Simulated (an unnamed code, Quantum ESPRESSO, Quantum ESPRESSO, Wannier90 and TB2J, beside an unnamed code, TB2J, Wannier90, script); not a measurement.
## TB2J couplings of MnHg against the force theorem without a model

How far can couplings from a Wannier model of MnHg be trusted?

Main program and level: Quantum ESPRESSO, Wannier90 and TB2J, beside the unnamed code; PBE, plane waves, collinear spins.

This account leaves out most program logs.

In doubt: couplings from runs with rigid moments are approximate, which would bear on exchange couplings and what follows from them.

**1. Starting point**

It takes space group Pm-3m (No. 221, cubic). The conventional cell has a = 3.315 Å, b = 3.315 Å, c = 3.315 Å, α = 90.00°, β = 90.00°, γ = 90.00°. Nearest to Mn lie 8 Hg at 2.87 Å. Nearest to Hg lie 8 Mn at 2.87 Å. Farther neighbours are not listed.

The cell is taken from the Crystallography Open Database. 

**2. The magnetic state**

Isotropic couplings come from the two spin channels of a collinear state, so this run has no spin–orbit coupling. It also sets the energy scale for the windows.

Starting order: parallel moments.

scf.in reads:

```
&control
  calculation = 'scf', prefix = 'w', outdir = './tmp', pseudo_dir = './pseudo'
/
&system
  ibrav = 0, nat = 2, ntyp = 2
  ecutwfc = 82
  occupations = 'smearing', smearing = 'fd', degauss = 0.003675
  nbnd = 29
  nspin = 2
  starting_magnetization(1) = 0.350
/
&electrons
  conv_thr = 1e-09, mixing_beta = 0.4, mixing_mode = 'plain', electron_maxstep = 100
/
CELL_PARAMETERS angstrom
 3.31500000 0.00000000 0.00000000
 0.00000000 3.31500000 0.00000000
 0.00000000 0.00000000 3.31500000
ATOMIC_SPECIES
 Mn 1.0 Mn.upf
 Hg 1.0 Hg.upf
ATOMIC_POSITIONS crystal
 Mn 0.50000000 0.50000000 0.50000000
 Hg 0.00000000 0.00000000 0.00000000
K_POINTS automatic
 6 6 6 0 0 0
```

On the command line:

```bash
> OMP_NUM_THREADS=1 mpirun -n 2 pw.x -nk 2 -in scf.in > scf.out
```

Numbers from this step:

```yaml
fermi_energy: 16.40 eV
magnetization: 3.96 μB
absolute_magnetization: 4.21 μB
```

Spin moment in the sphere by atom:

```
atom  spin moment in the sphere (μB)
 Mn1                            3.93
 Hg2                           -0.02
```

The run ends ferromagnetic, in the typed pattern.

**3. Non-self-consistent run**

This interface needs every point of a uniform mesh, without symmetry, and many empty states for the outer window.

nscf.in reads:

```
&control
  calculation = 'nscf', prefix = 'w', outdir = './tmp', pseudo_dir = './pseudo', verbosity = 'low'
/
&system
  ibrav = 0, nat = 2, ntyp = 2
  ecutwfc = 82
  occupations = 'smearing', smearing = 'fd', degauss = 0.003675
  nbnd = 46
  nspin = 2
  starting_magnetization(1) = 0.350
  nosym = .true., noinv = .true.
/
&electrons
  conv_thr = 1e-09, mixing_beta = 0.4, mixing_mode = 'plain', electron_maxstep = 100, diago_full_acc = .true.
/
CELL_PARAMETERS angstrom
 3.31500000 0.00000000 0.00000000
 0.00000000 3.31500000 0.00000000
 0.00000000 0.00000000 3.31500000
ATOMIC_SPECIES
 Mn 1.0 Mn.upf
 Hg 1.0 Hg.upf
ATOMIC_POSITIONS crystal
 Mn 0.50000000 0.50000000 0.50000000
 Hg 0.00000000 0.00000000 0.00000000
K_POINTS crystal
64
 0.0000000000 0.0000000000 0.0000000000 0.01562500
 0.0000000000 0.0000000000 0.2500000000 0.01562500
 0.0000000000 0.0000000000 0.5000000000 0.01562500
 ... (the rest of the uniform mesh)
```

On the command line:

```bash
> OMP_NUM_THREADS=1 mpirun -n 2 pw.x -nk 2 -in nscf.in > nscf.out
```

**4. The interface to Wannier90, spin up**

Overlaps and projections are written for Wannier90; the same call with spin_component = 'down' serves the other channel.

pw2wan.in reads:

```
&inputpp
  outdir = './tmp', prefix = 'w', seedname = 'w_up'
  write_mmn = .true., write_amn = .true., spin_component = 'up'
/
```

On the command line:

```bash
> OMP_NUM_THREADS=1 mpirun -n 2 pw2wannier90.x -in pw2wan.in > pw2wannier90_up.out
```

**5. Wannier90, spin up**

The subspace is chosen for smoothness across the zone with the frozen states kept; with no localisation steps the functions are the projections of the trial orbitals on that subspace.

w_up.win reads:

```
num_wann = 18
num_bands = 38
exclude_bands = 1-8
dis_win_max = 51.78
dis_froz_max = 19.4
dis_num_iter = 200
dis_conv_tol = 1e-7
dis_mix_ratio = 0.8
num_iter = 0
conv_tol = 1e-6
conv_window = 4
num_print_cycles = 50
guiding_centres = true
write_hr = true
write_xyz = true
begin projections
f=0.500000,0.500000,0.500000:s;p;d
f=0.000000,0.000000,0.000000:s;p;d
end projections
begin unit_cell_cart
ang
 3.31500000 0.00000000 0.00000000
 0.00000000 3.31500000 0.00000000
 0.00000000 0.00000000 3.31500000
end unit_cell_cart
begin atoms_frac
Mn 0.50000000 0.50000000 0.50000000
Hg 0.00000000 0.00000000 0.00000000
end atoms_frac
mp_grid = 4 4 4
begin kpoints
 0.0000000000 0.0000000000 0.0000000000
 0.0000000000 0.0000000000 0.2500000000
 0.0000000000 0.0000000000 0.5000000000
 ... (the rest of the uniform mesh)
end kpoints
```

On the command line:

```bash
> OMP_NUM_THREADS=1 mpirun -n 2 wannier90.x w_up > wannier90_up.out
```

Numbers from this step:

| Quantity | Value |
| --- | --- |
| gauge-invariant spread | 12.82 Å² |
| diagonal spread | 0 Å² |
| off-diagonal spread | 9.399 Å² |
| total spread | 22.22 Å² |

Interpolated by postw90 (geninterp) along a path through the zone, the model misses the run's bands near the Fermi energy by 42 meV r.m.s. (124 meV at most).

**6. Wannier90, spin down**

w_dn.win is the same file as w_up.win; the overlaps are those of the other spin channel.

On the command line:

```bash
> OMP_NUM_THREADS=1 mpirun -n 2 wannier90.x w_dn > wannier90_dn.out
```

This step gave:

```
gauge-invariant spread : 13.04 Å²
diagonal spread        : 0 Å²
off-diagonal spread    : 9.598 Å²
total spread           : 22.64 Å²
```

Interpolated by postw90 (geninterp) along a path through the zone, the model misses the run's bands near the Fermi energy by 13 meV r.m.s. (45 meV at most).

**7. Couplings by TB2J, mesh 7×7×7**

TB2J builds Green's functions from the two spin models and rotates the on-site exchange splitting of each magnetic atom.

On the command line:

```bash
> OMP_NUM_THREADS=1 wann2J.py --posfile POSCAR --efermi 16.3957 --kmesh 7 7 7 --elements Mn --prefix_up w_up --prefix_down w_dn --emin -11.0 --nz 60 --rcut 8 --np 1 --output_path TB2J_results > tb2j.out
```

exchange.out, its first lines:

```text
==========================================================================================
Information:
Exchange parameters generated by TB2J 0.9.22
 Input from collinear Wannier90 data.
 Tight binding data from ./.
 Prefix of wannier function files:w_up and w_dn.
Warning: Please check if the noise level of Wannier function Hamiltonian to make sure it is much smaller than the exchange values.

Wannier90 WS interpolation: global ndegen Wigner-Seitz weights (scheme 1).

==========================================================================================
Cell (Angstrom):
3.31500000  0.00000000  0.00000000
0.00000000  3.31500000  0.00000000
0.00000000  0.00000000  3.31500000

==========================================================================================
Atoms:
(Note: charge and magmoms only count the wannier functions.)
Atom number        x             y             z       w_charge  w_magmom
Mn1             1.65750000    1.65750000    1.65750000    7.1435    4.0714
Hg1             0.00000000    0.00000000    0.00000000   12.0408   -0.0781
Total                                                    19.1843    3.9933

==========================================================================================
Orbitals used in decomposition:
The name of the orbitals for the decomposition:
Mn1 : ['orb_1', 'orb_2', 'orb_3', 'orb_4', 'orb_5', 'orb_6', 'orb_7', 'orb_8', 'orb_9']

==========================================================================================
Exchange:
    i      j          R        J_iso(meV)          vector          distance(A)
----------------------------------------------------------------------------------------
   Mn1   Mn1   (  0,   0,   1) -7.0263   ( 0.000,  0.000,  3.315)  3.315
J_iso: -7.0263
Combined J tensor (meV) [J = Jiso*I + DMI_antisymmetric + Jani_symmetric]:
[[-7.026  0.     0.   ]
 [ 0.    -7.026  0.   ]
 [ 0.     0.    -7.026]]
----------------------------------------------------------------------------------------
   Mn1   Mn1   (  0,   1,   0) -7.0263   ( 0.000,  3.315,  0.000)  3.315
J_iso: -7.0263
Combined J tensor (meV) [J = Jiso*I + DMI_antisymmetric + Jani_symmetric]:
[[-7.026  0.     0.   ]
 [ 0.    -7.026  0.   ]
 [ 0.     0.    -7.026]]
----------------------------------------------------------------------------------------
   Mn1   Mn1   (  1,   0,   0) -7.0263   ( 3.315,  0.000,  0.000)  3.315
J_iso: -7.0263
Combined J tensor (meV) [J = Jiso*I + DMI_antisymmetric + Jani_symmetric]:
[[-7.026  0.     0.   ]
 [ 0.    -7.026  0.   ]
 [ 0.     0.    -7.026]]
----------------------------------------------------------------------------------------
   Mn1   Mn1   ( -1,   0,   0) -7.0263   (-3.315,  0.000,  0.000)  3.315
J_iso: -7.0263
Combined J tensor (meV) [J = Jiso*I + DMI_antisymmetric + Jani_symmetric]:
[[-7.026  0.     0.   ]
 [ 0.    -7.026  0.   ]
 [ 0.     0.    -7.026]]
```

**8. The force theorem without a model**

The same theorem can be summed over the plane-wave states with the whole exchange field, which needs no model and serves as the reference.

input.yaml reads:

```yaml
crystal:
  lattice:
    - [3.315, 0.0, 0.0]
    - [0.0, 3.315, 0.0]
    - [0.0, 0.0, 3.315]
  atoms:
    - { symbol: Mn, position: [0.5, 0.5, 0.5], spin: 3.5 }
    - { symbol: Hg, position: [0.0, 0.0, 0.0] }
magnetization:
  spin_polarized: true
kpoints:
  mp_grid: { grid: [6, 6, 6] }
scf:
  occupations: { method: fermi_dirac, width: 0.1 }
  max_iter: 120
hamiltonian:
  xc: pbe
output:
  eigenstates:
    nscf_kmesh: { grid: [8, 8, 8] }
    top_band: c52
    exchange_couplings: { magnetic: [{ species: Mn }], moments: rigid }
```

On the command line:

```bash
> dft run input.yaml --threads 2 --pin off --max-ram 5120MiB --backend cpu --events-out ev --progress --plain --runs-dir out
```

The job ended after 6.2 s (2 threads; peak memory 0.36 GiB; 12 s of CPU time).

Both sets by shell (meV; means, or a range where the pairs of a shell differ clearly):

```
 pair  distance (Å)  pairs   TB2J  without a model
Mn-Mn         3.315      6  -7.03            -7.32
Mn-Mn         4.688     12   5.51             6.36
Mn-Mn         5.742      8  -4.24            -6.76
Mn-Mn         6.630      6  0.434            0.905
```

**9. What came out**

```
J of Mn-Mn at 3.315 Å, TB2J (E = −Σ J e·e, ordered pairs) : -7.03 meV
J of Mn-Mn at 3.315 Å, without a model                    : -7.32 meV
r.m.s. difference over the listed pairs                   : 23 % of the reference
```

For the strongest shell of the reference, Mn-Mn at 3.315 Å, TB2J gives -7.03 meV and the sum without a model -7.32 meV; over all listed pairs the two differ by 23 % of the reference (r.m.s.). That is under the 25 % taken as the bar, though single shells miss by more. TB2J takes the on-site part of the exchange splitting and leaves out spin-dependent hoppings, so its couplings hang on the Wannier functions. The reference is free of that choice, but its convergence in the mesh wasn't tested. Potentials (norm-conserving and PAW), meshes and smearings (0.05 and 0.1 eV) differ too, and the largest site moments are 3.93 and 3.86 μB. Both rotate rigid moments at a frozen potential, which can miss size and sign. The typed state was kept; it was not shown to be the lowest, and a real sample may order otherwise.

[Logs and program files are shortened in this print: banners, set-up blocks, solver, clock and traceback lines can be left out without a mark of their own.]

[Logs are printed without paths, hosts, clocks, repeated set-up lines and the standing remarks that a program may print on its own settings, such as how far it seeks lower states.]

[Hosts, paths, dates, database ids (printed as entryN), source tags and the programs' standing remarks are cut or masked in the printed files.]

[Where a cell is said to come from a database of computed structures, the database is the Materials Project.]

[Lattice constants of own cells that a recipe calls measured were typed without a cited source.]

[This study's Quantum ESPRESSO runs used version 7.5.]
